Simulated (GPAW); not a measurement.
The O K edge of atom 2 in CaH2O2 (P3m1), with 1 H at 0.98 Å and 3 Ca at 2.48 Å (distorted tetrahedral, site symmetry 3m), was computed in 2 ways: full core hole (charged cell) and no core hole. Program and functional: GPAW, LDA, Gaussian full width 0.9 eV up to 4 eV, rising linearly to 3.5 eV at 25 eV; cells of 5 and 30 atoms (the run without a hole in the smaller).

Each run is counted from its own lowest empty level or Fermi level and scaled to a mean of 1 over its first 20 eV.

| E (eV) | run 1 | run 2 |
| --- | --- | --- |
| -2.0 | 0.00 | 0.00 |
| -1.0 | 0.00 | 0.00 |
| 0.0 | 0.02 | 0.24 |
| 1.0 | 0.23 | 1.18 |
| 2.0 | 0.84 | 1.84 |
| 3.0 | 1.37 | 1.24 |
| 4.0 | 0.71 | 1.55 |
| 5.0 | 1.38 | 2.08 |
| 6.0 | 2.28 | 1.14 |
| 7.0 | 1.20 | 0.69 |
| 8.0 | 1.16 | 0.72 |
| 9.0 | 1.04 | 0.79 |
| 10.0 | 1.10 | 0.97 |
| 11.0 | 1.23 | 1.00 |
| 12.0 | 1.11 | 0.74 |
| 13.0 | 0.80 | 0.55 |
| 14.0 | 0.56 | 0.54 |
| 15.0 | 0.64 | 0.70 |
| 16.0 | 0.83 | 0.87 |
| 17.0 | 0.94 | 0.95 |
| 18.0 | 1.01 | 0.96 |
| 19.0 | 1.02 | 0.88 |
| 20.0 | 0.95 | 0.77 |
| 21.0 | 0.89 | 0.74 |
| 22.0 | 0.84 | 0.73 |
| 23.0 | 0.75 | 0.67 |
| 24.0 | 0.65 | 0.61 |
| 25.0 | 0.61 | 0.61 |
| 26.0 | 0.63 | 0.67 |
| 27.0 | 0.68 | 0.73 |
| 28.0 | 0.74 | 0.76 |
| 29.0 | 0.80 | 0.78 |
| 30.0 | 0.82 | 0.76 |
| 31.0 | 0.80 | 0.74 |

Question: Which run is which?

Run 1: no core hole (area from −2 to 6 eV 5.8, main maxima 2.8 eV (1.41), 5.8 eV (2.42), 10.8 eV (1.23) and 18.6 eV (1.03)). Run 2: full core hole (charged cell) (area from −2 to 6 eV 8.7, main maxima 0.9 eV (1.21), 2.2 eV (1.92), 4.8 eV (2.12) and 10.6 eV (1.04)). With each curve scaled to its own mean, the area from −2 to 6 eV with the hole is 8.7 against 5.8, and the centre of weight from −1 to 20 eV moves by -1.1 eV: the hole pulls the absorber's empty states down.

What the underlying runs cost (GPAW, LDA, CaH2O2, cutoff 500 eV), all on 4 MPI ranks of Arm Neoverse V2, shared host:

| run | atoms | k-mesh | spectrum's k-mesh | empty bands | core hole | wall time |
| --- | --- | --- | --- | --- | --- | --- |
| SCF | 5 | 7×7×6 | – | – | – | 11 s |
| core-level spectrum | 5 | 7×7×6 | 7×7×5 | 39 | – | 2.9 min |
| core-level spectrum | 30 | 3×3×2 | 4×4×3 | 216 | FCH | 13 min |

[Hosts, paths, dates, database ids (printed as entryN), source tags and the programs' standing remarks are cut or masked in the printed files.]

[Lists of maxima count a maximum above −3 eV only where it reaches 4 % of the highest in the window and stands out from its surroundings by 2 % of it (1.5 % where it reaches 55 %); shoulders and weaker maxima are passed over, and of the rest the first, up to two pre-edge ones and the few strongest are named.]
